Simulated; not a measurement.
# Angle-resolved view of the (001) face of hcp Re (6-atom slab)

Wanted: the bands by layer, the work function or ionisation potential, and valence spectra of the (001) face of hcp Re (6-atom slab). Spin–orbit coupling is left out of the bands unless a step names it.

Calculated with an electronic-structure code; DFT, PBEsol, plane-wave PAW, scalar-relativistic; PAW set soft_1.

This is a report of a sequence of runs, with most program output left out.

### 1. The starting structure

The structure is hexagonal, space group P6_3/mmc (No. 194). Conventional cell: a = 2.761 Å, b = 2.761 Å, c = 4.458 Å, α = 90.00°, β = 90.00°, γ = 120.00°. Nearest to Re lie 12 Re at 2.74 to 2.76 Å.

### 2. The crystal that the slab is cut from

The crystal itself, as given and without relaxation, is the reference for what the surface changes.

Contents of input.yaml:

```yaml
crystal:
  lattice:
    - [2.7608, 0.0, 0.0]
    - [-1.3804, 2.3909229348, 0.0]
    - [0.0, 0.0, 4.4582]
  atoms:
    - { symbol: Re, position: [0.6666666667, 0.3333333333, 0.75] }
    - { symbol: Re, position: [0.3333333333, 0.6666666667, 0.25] }
kpoints:
  mp_grid: { grid: [12, 12, 6] }
scf:
  occupations: { method: fermi_dirac, width: 0.05 }
  n_extra_bands: 4
hamiltonian:
  xc: pbesol
  pseudopotentials: { kind: paw, paw: { folder: soft_1 }, xc_functional: pbe }
output:
  forces: true
  stress: true
```

The run is started by

```bash
$ dft run input.yaml --threads 4 --pin off --max-ram 14336MiB --backend cpu --events-out ev --progress --plain --runs-dir out
```

Elapsed: 6.4 s, on 4 threads of Intel Xeon at 2.50GHz (Skylake/Cascade Lake), shared host; peak memory 0.34 GiB.

Numbers from this step:

- free energy: -21476.7542 eV
- energy at zero smearing: -21476.7476 eV
- smearing term TS: 0.01321 eV
- Fermi energy: 23.84 eV
- symmetry operations: 24
- pressure: -3.927 GPa

At this lattice the functional leaves a pressure of -3.9 GPa, which narrows the bands against the functional's own equilibrium.

The run ends at a pressure of -3.93 GPa.

### 3. Relaxation

System of this step: Re. The cell holds 6 atoms: 6 Re. Cell: a = 2.761 Å, b = 2.761 Å, c = 25.145 Å, α = 90.0°, β = 90.0°, γ = 120.0°. It derives from Re. How the cell was made: stoichiometric; both faces alike. Regions: L1, 1 atom (1 Re); L2, 1 atom (1 Re); L3, 1 atom (1 Re); mid, 1 atom (1 Re); rest, 2 atoms (2 Re). Vacuum lies along c.

Levels and vacuum steps follow bond lengths, so the atoms are relaxed first. 2 atoms are held to stand for the bulk.

Contents of input.yaml:

```yaml
crystal:
  lattice:
    - [2.7608, 0.0, 0.0]
    - [-1.3804, 2.3909229348, 0.0]
    - [0.0, 0.0, 25.1455]
  atoms:
    - { symbol: Re, position: [0.333333333, 0.666666667, 0.721620171] }
    - { symbol: Re, position: [0.666666667, 0.333333333, 0.632972102] }
    - { symbol: Re, position: [0.333333333, 0.666666667, 0.544324034] }
    - { symbol: Re, position: [0.666666667, 0.333333333, 0.455675966] }
    - { symbol: Re, position: [0.333333333, 0.666666667, 0.367027898] }
    - { symbol: Re, position: [0.666666667, 0.333333333, 0.278379829] }
kpoints:
  mp_grid: { grid: [12, 12, 1] }
scf:
  occupations: { method: fermi_dirac, width: 0.05 }
  n_extra_bands: 8
hamiltonian:
  xc: pbesol
  pseudopotentials: { kind: paw, paw: { folder: soft_1 }, xc_functional: pbe }
output:
  forces: true
  write_potential: true
  volumetric_format: []
relax:
  f_tol: 0.03
  max_steps: 45
  constraints: [{ sites: [2, 3] }]
```

Wall time 86 s (4 threads); peak memory 0.59 GiB.

Step by step:

| step | energy less that of the first step (eV) | largest force component (eV/Å) |
| --- | --- | --- |
| 1 | 0.0000 | 1.3638 |
| 2 | 0.0128 | 2.0672 |
| 3 | -0.2125 | 0.1583 |
| 4 | -0.2133 | 0.0863 |
| 5 | -0.2140 | 0.0014 |

Relaxation step 2 was tried and not accepted.

Forces are held to the 12 operations that the run works with; a distortion that breaks them can't arise in this run.

The atoms that moved most (Å):

```
atom     dx     dy      dz  length
 Re6  0.000  0.000   0.094   0.094
 Re1  0.000  0.000  -0.094   0.094
 Re2  0.000  0.000   0.052   0.052
 Re5  0.000  0.000  -0.052   0.052
```

The relaxed structure:

```xyz
6
Lattice="2.7608 0.0000 0.0000 -1.3804 2.3909 0.0000 0.0000 0.0000 25.1455" Properties=species:S:1:pos:R:3
Re    0.0000    1.5939   18.0513
Re    1.3804    0.7970   15.9679
Re    0.0000    1.5939   13.6873
Re    1.3804    0.7970   11.4582
Re    0.0000    1.5939    9.1776
Re    1.3804    0.7970    7.0942
```

This step gave:

```yaml
free_energy: -64427.7776 eV
energy_at_zero_smearing: -64427.7536 eV
smearing_term_ts: 0.04791 eV
fermi_energy: 10.38 eV
symmetry_operations: 12
work_function_upper_face: 4.996 eV
work_function_lower_face: 4.996 eV
```

The relaxation ends 36 meV an atom lower, with a largest force component of 0.0014 eV/Å on the free atoms.

### 4. Layer-resolved bands, DOS and potential

The main run: bands along the zone's path, each state's share in the top and middle regions, the DOS and the planar potential.

Contents of input.yaml:

```yaml
crystal:
  lattice:
    - [2.7608, 0.0, 0.0]
    - [-1.3804, 2.3909229348, 0.0]
    - [0.0, 0.0, 25.1455]
  atoms:
    - { symbol: Re, position: [0.3333333333, 0.6666666667, 0.7178742666] }
    - { symbol: Re, position: [0.6666666667, 0.3333333333, 0.6350207953] }
    - { symbol: Re, position: [0.3333333333, 0.6666666667, 0.544324034] }
    - { symbol: Re, position: [0.6666666667, 0.3333333333, 0.455675966] }
    - { symbol: Re, position: [0.3333333333, 0.6666666667, 0.3649792047] }
    - { symbol: Re, position: [0.6666666667, 0.3333333333, 0.2821257334] }
kpoints:
  mp_grid: { grid: [18, 18, 1] }
scf:
  occupations: { method: fermi_dirac, width: 0.05 }
  n_extra_bands: 8
hamiltonian:
  xc: pbesol
  pseudopotentials: { kind: paw, paw: { folder: soft_1 }, xc_functional: pbe }
output:
  forces: true
  write_potential: true
  volumetric_format: []
  dos:
    projected: true
    de: 0.05
    e_range: [-30, 12]
    method: { smearing: { sigma: 0.15, scheme: gaussian } }
  eigenstates:
    kpoints:
      - [0.33333333, 0.33333333, 0.0]
      - [0.31666667, 0.31666667, 0.0]
      - [0.3, 0.3, 0.0]
      - [0.28333333, 0.28333333, 0.0]
      - [0.26666667, 0.26666667, 0.0]
      - [0.25, 0.25, 0.0]
      # [... 40 more points ...]
      - [0.36666667, 0.26666667, 0.0]
      - [0.35, 0.3, 0.0]
    e_range: [-8.0, 4.0]
    unfold:
      supercell_matrix: [[1, 0, 0], [0, 1, 0], [0, 0, 1]]
      layers:
        axis: 3
        edges: [0.123052, 0.410328, 0.410428, 0.589572, 0.589672, 0.876948]
```

Wall time 56 s (4 threads); peak memory 0.71 GiB; 2 min of CPU time.

Numbers from this step:

```
free energy                                    : -64427.7916 eV
energy at zero smearing                        : -64427.7753 eV
smearing term TS                               : 0.03259 eV
Fermi energy                                   : 10.40 eV
zero of energy                                 : Fermi level
share of occupied states in no projected shell : 0.021 of the occupied states in the window
DOS at the Fermi level                         : 4.175 states/eV/cell
work function, upper face                      : 5.014 eV
work function, lower face                      : 5.014 eV
```

A(k,E), total over k along the path and E. Zero: Fermi level.

Ten even steps from '_' (0.0 eV⁻¹) to '@' (13.1 eV⁻¹), each cell a mean:
```
________..::::..........::........::--..__....__........____
..........::--::..::::======--::----::____..______....____..
..__________..----::::::..::::..::--..__........::::--......
..::::____..::======::______::==--::..::------::....::::....
____..::::--::::==++==--::::==++++==::::::::::----....::____
__....----....::--****************++++====--......::::..::__
++++++--::--::::--==##@@@@@@%%++::::::++==::......::::--==++
==::::----::--::------######==----::::::....::::::......::==
--====::::::::--::::++::::::==--::--::____________..::--==--
____..::------..::==::..__....----::..______________....____
......::::::..::--::__________..::----..............::--::..
====----::::----::______________..::..::::....__........::==
======----==--::__________________..::..::::........::--++==
++::....::::--________________________..::::::::::::::----++
::====::::....::__________________________............::::::
..::--++--..__::..________________------..________..------..
________::....__::..____________--..__..----::::--==--::____
__________..______--..________::..__......::====----..______
__________....____..--::....--..__..__..::--------..________
____________..________::--::..__..__....____________________
______________..__..__________..__....______________________
______________..____....____..____..________________________
```
Columns: k along the path (Å⁻¹) from 0 to 3.59; rows upwards: E (eV) from -7.7 to 1.08.

A(k,E), top over k along the path and E. Zero: Fermi level.

Values in eV⁻¹, 12 rows by 16 columns, each cell a mean:
```
0.42 0.38 0.78 1.25 0.68 0.87 1.28 1.10 1.07 1.39 0.55 0.64 0.30 0.70 0.40 0.42
0.62 0.26 0.16 1.03 1.79 1.26 0.75 1.03 1.03 0.93 0.62 0.98 0.97 0.95 1.02 0.63
0.20 0.74 1.29 1.05 2.08 1.98 1.32 1.67 2.88 1.91 1.37 1.07 0.98 1.00 0.97 0.29
2.29 2.09 1.13 1.14 1.55 3.09 4.35 3.67 1.91 1.50 2.18 1.50 1.04 0.89 1.28 2.18
1.35 1.20 1.14 1.18 1.13 1.62 1.52 1.73 1.24 1.11 0.43 0.28 0.45 0.78 0.81 1.33
0.39 0.78 1.42 1.10 1.35 0.71 0.16 0.34 1.25 1.11 0.49 0.47 0.50 0.58 1.15 0.47
2.07 1.78 1.42 1.60 0.72 0.08 0.04 0.05 0.28 0.88 0.95 0.58 0.40 0.51 0.85 1.88
1.59 0.98 1.05 1.06 0.16 0.03 0.03 0.03 0.05 0.20 0.67 1.01 1.09 1.05 1.32 1.63
0.72 1.44 1.26 0.61 0.84 0.05 0.03 0.03 0.29 1.21 1.18 0.63 0.46 0.94 1.43 0.78
0.05 0.07 0.45 0.49 0.53 0.71 0.08 0.29 0.97 0.38 0.68 1.44 1.63 1.48 0.38 0.05
0.02 0.03 0.06 0.49 0.33 0.64 1.19 1.02 0.33 0.43 0.69 0.60 0.64 0.22 0.04 0.02
0.01 0.01 0.02 0.18 0.42 0.35 0.22 0.33 0.31 0.47 0.08 0.04 0.04 0.03 0.02 0.01
```
Columns: k along the path (Å⁻¹) from 0 to 3.59; rows upwards: E (eV) from -7.7 to 1.08.

A(k,E), middle over k along the path and E. Zero: Fermi level.

Values in eV⁻¹, 12 rows by 16 columns, each cell a mean:
```
0.49 0.47 0.81 0.80 0.90 0.90 1.41 1.16 0.94 1.41 0.50 0.42 0.23 0.48 0.54 0.50
1.20 0.36 0.15 0.82 1.45 0.99 0.41 0.68 1.36 1.00 0.76 1.15 1.19 1.07 1.26 1.24
0.20 1.08 1.07 1.06 1.73 2.00 1.88 1.96 2.09 1.55 1.25 1.26 1.18 0.97 0.48 0.19
0.48 0.85 1.14 1.04 1.37 2.68 3.39 3.05 1.69 0.95 1.60 1.02 0.71 0.72 0.85 0.50
2.37 1.88 1.51 1.53 1.45 1.88 1.95 2.03 1.68 1.40 0.49 0.22 0.39 0.78 1.17 2.29
0.62 0.80 1.20 0.98 1.35 0.84 0.21 0.46 1.32 1.34 0.72 0.42 0.32 0.43 1.20 0.69
1.71 1.72 1.39 1.60 0.89 0.09 0.05 0.05 0.35 1.00 1.19 1.12 0.89 1.11 1.10 1.56
2.03 0.90 0.95 0.98 0.12 0.03 0.03 0.03 0.05 0.20 0.65 0.91 1.15 0.92 1.24 2.01
0.79 1.78 1.28 0.54 0.67 0.04 0.03 0.03 0.21 0.98 0.97 0.48 0.31 0.81 1.32 0.89
0.06 0.09 0.66 0.48 0.54 0.58 0.07 0.23 0.87 0.41 0.60 1.29 1.45 1.55 0.58 0.06
0.02 0.03 0.08 0.56 0.36 0.64 1.07 0.95 0.39 0.37 0.89 0.91 0.93 0.31 0.04 0.02
0.01 0.02 0.02 0.30 0.32 0.44 0.27 0.41 0.29 0.51 0.13 0.04 0.04 0.03 0.02 0.01
```
Columns: k along the path (Å⁻¹) from 0 to 3.59; rows upwards: E (eV) from -7.7 to 1.08.

Peaks of A(k,E) at the labelled points: for each region the eleven nearest the zero at most, each over 6 % of that point's highest, and the highest may be left out; weight and spread sum the levels within three half widths or 0.3 eV, so near peaks share levels. Peaks of the spectral function, the first 40 of 74 rows:

| point | weight on | E (eV) | A (1/eV) | weight near the peak | rms spread of levels (eV) |
| --- | --- | --- | --- | --- | --- |
| K | total | -3.48 | 6.395 | 4 | 0.143 |
| K | total | -3.3 | 5.429 | 2 | 0.084 |
| K | total | -2.14 | 10.81 | 4 | 0.063 |
| K | total | -2.04 | 10.93 | 4 | 0.063 |
| K | total | -1.54 | 15.65 | 4 | 0.015 |
| K | total | -0.08 | 7.908 | 2 | 0.012 |
| K | total | 0.7 | 4.133 | 1 | 0 |
| K | top | -4.16 | 2.835 | 1.381 | 0.162 |
| K | top | -3.64 | 4.228 | 1.296 | 0.078 |
| K | top | -2.14 | 2.64 | 0.95 | 0.063 |
| K | top | -2.04 | 2.718 | 0.95 | 0.063 |
| K | top | -1.54 | 7.531 | 1.949 | 0.015 |
| K | top | -0.08 | 1.902 | 0.479 | 0.011 |
| K | top | 0.7 | 1.319 | 0.319 | 0 |
| K | middle | -4.44 | 3.946 | 1.943 | 0.169 |
| K | middle | -4.16 | 4.7 | 2.235 | 0.158 |
| K | middle | -3.46 | 2.009 | 1.085 | 0.107 |
| K | middle | -3.3 | 3.075 | 1.004 | 0.078 |
| K | middle | -2.14 | 5.531 | 2.098 | 0.063 |
| K | middle | -2.04 | 5.495 | 2.098 | 0.063 |
| K | middle | -1.56 | 0.62 | 0.102 | 0.015 |
| K | middle | -0.08 | 4.105 | 1.042 | 0.011 |
| K | middle | 0.7 | 1.495 | 0.361 | 0 |
| Γ | total | -6.62 | 8.068 | 3 | 0.125 |
| Γ | total | -2.36 | 4.94 | 2 | 0.13 |
| Γ | total | -2.1 | 5.882 | 4 | 0.228 |
| Γ | total | -1.7 | 20.59 | 10 | 0.145 |
| Γ | total | -1.46 | 16.41 | 9 | 0.166 |
| Γ | total | -1.1 | 11.59 | 5 | 0.137 |
| Γ | total | -0.86 | 9.534 | 4 | 0.119 |
| Γ | total | 0.3 | 4.838 | 3 | 0.139 |
| Γ | total | 0.6 | 8.843 | 3 | 0.105 |
| Γ | total | 0.8 | 5.323 | 3 | 0.105 |
| Γ | top | -6.62 | 2.973 | 1.032 | 0.118 |
| Γ | top | -2.36 | 1.358 | 0.43 | 0.125 |
| Γ | top | -2.08 | 1.296 | 1.24 | 0.228 |
| Γ | top | -1.7 | 6.845 | 3.723 | 0.149 |
| Γ | top | -1.48 | 6.535 | 3.212 | 0.157 |
| Γ | top | -1.1 | 4.156 | 1.48 | 0.125 |
| Γ | top | -0.86 | 2.23 | 1.18 | 0.113 |

The DOS has structure finer than the step of the table below, so its rows give means over 0.5 eV, whole bins alone (the curve runs from -11.4 to 0.825 eV). Peaks (eV: height): total -5.28: 7.07, -3.77: 6.88, -3.08: 6.92, -1.27: 11.2; Re 5d -5.17: 5.81, -3.77: 6.43, -3.08: 6.16, -1.38: 10.2; Re 6s -8.07: 0.607, -7.47: 0.903, -6.08: 1.54, -0.88: 0.628; Re 6p* -3.08: 0.230, -0.88: 0.427, -0.28: 0.504.

* holds the states left over by the projection beside any projected weight of its own. The DOS by E, zero at the Fermi level; means over each step; values in states/eV/cell:

```csv
E (eV),total,Re 5d,Re 6s,Re 6p*
-10.5,0,0,0,0
-10.0,0.00200,0,0.00199,1.3e-5
-9.5,0.117,2.6e-4,0.116,0.00108
-9.0,0.251,0.00252,0.244,0.00415
-8.5,0.375,0.00809,0.358,0.00850
-8.0,0.491,0.0236,0.453,0.0138
-7.5,0.750,0.0698,0.656,0.0237
-7.0,0.919,0.167,0.723,0.0297
-6.5,2.39,1.22,1.13,0.0469
-6.0,4.22,2.83,1.33,0.0695
-5.5,5.71,4.48,1.14,0.0897
-5.0,5.84,4.93,0.809,0.102
-4.5,4.56,4.08,0.377,0.101
-4.0,5.68,5.27,0.277,0.138
-3.5,6.09,5.53,0.388,0.171
-3.0,5.34,4.78,0.396,0.166
-2.5,4.96,4.53,0.305,0.124
-2.0,7.15,6.55,0.388,0.208
-1.5,9.06,8.34,0.439,0.282
-1.0,9.72,8.71,0.610,0.403
-0.5,7.38,6.49,0.487,0.395
0.0,4.76,4.03,0.339,0.392
0.5,4.27,3.66,0.266,0.341
```

This run's widths, added to any smearing of the DOS itself: Gaussian 0.45 eV, Lorentzian 0.2 eV plus 0.08 an eV of depth. Table of intensity by binding energy, zero at the Fermi level; values in % of the maximum within 13 eV:

```csv
binding energy (eV),21.2 eV,150 eV,1486.7 eV,5414.7 eV
-1.0,3.23,3.23,3.26,3.29
-0.5,6.96,6.95,7.04,7.09
0.0,35.9,35.7,36.3,36.5
0.5,75.5,75.1,76.1,76.5
1.0,96.4,96.3,96.6,96.7
1.5,92.4,92.0,92.4,92.3
2.0,74.2,73.0,74.8,74.9
2.5,59.1,58.3,59.8,60.0
3.0,56.7,56.0,57.5,57.8
3.5,60.7,59.8,61.5,61.8
4.0,57.4,56.6,58.3,58.6
4.5,50.3,50.4,51.2,51.8
5.0,49.5,50.8,50.9,52.1
5.5,43.8,46.4,45.6,47.4
6.0,30.7,34.1,32.6,34.7
6.5,17.4,20.9,19.0,21.0
7.0,8.18,11.2,9.41,11.0
7.5,4.40,6.94,5.35,6.61
8.0,2.76,4.78,3.50,4.48
8.5,1.91,3.47,2.47,3.24
9.0,1.40,2.51,1.80,2.35
9.5,1.08,1.75,1.33,1.66
10.0,0.868,1.21,1.00,1.18
10.5,0.717,0.911,0.797,0.898
11.0,0.606,0.733,0.660,0.728
```

Maxima picked by a test of local sharpness, so broad peaks and shoulders can be missing; peaks within 0.45 eV of a curve's cut are left out. Valence peaks, by row:

```
photon energy (eV)  binding energy (eV)  height (% of the maximum within 13 eV)  main shell  its share (%)
              21.2                    5                                   49.56       Re 5d          99.76
              21.2                  3.6                                   60.92       Re 5d          99.83
              21.2                  1.2                                     100       Re 5d           99.8
               150                  5.1                                   50.99       Re 5d          91.62
               150                  3.6                                   59.92       Re 5d          96.19
               150                  1.2                                     100       Re 5d          96.64
              1487                 5.05                                   50.98       Re 5d          97.28
              1487                  3.6                                   61.78       Re 5d          98.76
              1487                  1.2                                     100       Re 5d          98.87
              5415                  5.1                                   52.23       Re 5d          93.65
              5415                  3.6                                   62.06       Re 5d          97.17
              5415                  1.2                                     100       Re 5d          97.44
```

From the Fermi level. Planar mean, electrostatic potential against z:

```
z (Å)  planar mean, electrostatic potential (eV)
  0.0                                       5.01
  0.5                                       5.01
  1.0                                       5.01
  1.5                                       5.01
  2.0                                       5.01
  2.5                                       5.01
  3.0                                       5.01
  3.5                                       5.01
  4.0                                       4.98
  4.5                                       4.91
  5.0                                       4.64
  5.5                                       3.66
  6.0                                      0.267
  6.5                                      -12.4
  7.0                                      -24.6
  7.5                                      -18.7
  8.0                                      -4.73
  8.5                                      -10.3
  9.0                                      -23.8
  9.5                                      -21.1
 10.0                                      -5.71
 10.5                                      -2.92
 11.0                                      -17.1
 11.5                                      -24.9
 12.0                                      -14.4
 12.5                                      -2.29
 13.0                                      -9.51
 13.5                                      -23.6
 14.0                                      -21.2
 14.5                                      -5.88
 15.0                                      -2.88
 15.5                                      -16.9
 16.0                                      -25.1
 16.5                                      -15.0
 17.0                                      -3.77
 17.5                                      -14.2
 18.0                                      -24.9
 18.5                                      -17.2
 19.0                                      -2.00
 19.5                                       3.05
 20.0                                       4.47
 20.5                                       4.86
 21.0                                       4.97
 21.5                                       5.00
 22.0                                       5.01
 22.5                                       5.01
 23.0                                       5.01
 23.5                                       5.01
 24.0                                       5.01
 24.5                                       5.01
 25.0                                       5.01
```

Shapes are the site's partial DOS without matrix elements, which overweights lines from ligand s bands. The intensity, Re L-beta5 by emission energy less the core level's binding energy, zero at the Fermi level; read off at these points:

emission energy less the core level's binding energy (eV), intensity, Re L-beta5 (% of the unpolarised maximum) and a bar from the least value:
```
   -11.00       14.4 
   -10.50       16.4 #
   -10.00       18.7 ##
    -9.50       21.5 ##
    -9.00       25.0 ####
    -8.50       29.1 #####
    -8.00       34.2 #######
    -7.50       40.1 #########
    -7.00       47.0 ###########
    -6.50       54.6 ##############
    -6.00       62.6 #################
    -5.50       70.5 ####################
    -5.00       77.9 ######################
    -4.50       84.5 #########################
    -4.00       90.1 ###########################
    -3.50       94.6 ############################
    -3.00       97.9 #############################
    -2.50       99.7 ##############################
    -2.28      100.0 ##############################
    -2.00       99.7 ##############################
    -1.50       97.3 #############################
    -1.00       92.1 ###########################
    -0.50       84.3 ########################
     0.00       74.5 #####################
     0.50       64.1 #################
     1.00       54.1 ##############
```

Recipe: projected DOS times atomic cross section and asymmetry factor (unpolarised light, 45° from the beam), occupied states only, Fermi edge at 77 K, a Lorentzian width of 0.2 eV growing by 0.08 eV per eV of binding energy, and a resolution of 0.45 eV. Each atom is damped by exp[−depth/(λ cos θ)], θ = 0° from the normal, λ from the universal curve. Curves are cut 10 eV under the photon energy, above any shell that the free atom's threshold puts out of reach, or at the lower edge of the window: 11.2 eV at 21.2 eV, 11.4 eV at 150 eV, 11.4 eV at 1486.7 eV and 11.4 eV at 5414.7 eV. A star in tables and legends marks shells that hold the states left over by the projection (2.1 % of the filled ones), a stand-in for orbitals that the files don't project on. Matrix elements of the solid and inelastic losses aren't modelled, nor non-dipole terms, which matter above 3 keV.

[end of part 1 of 2]

[Logs are printed without paths, hosts, clocks, repeated set-up lines and the standing remarks that a program may print on its own settings, such as how far it seeks lower states.]

[Hosts, paths, dates, database ids (printed as entryN), source tags and the programs' standing remarks are cut or masked in the printed files.]

[Maps of the electrostatic potential energy from the program leave out the sawtooth potential of an applied field or a dipole correction, so their vacuum need not be flat; work functions include it.]
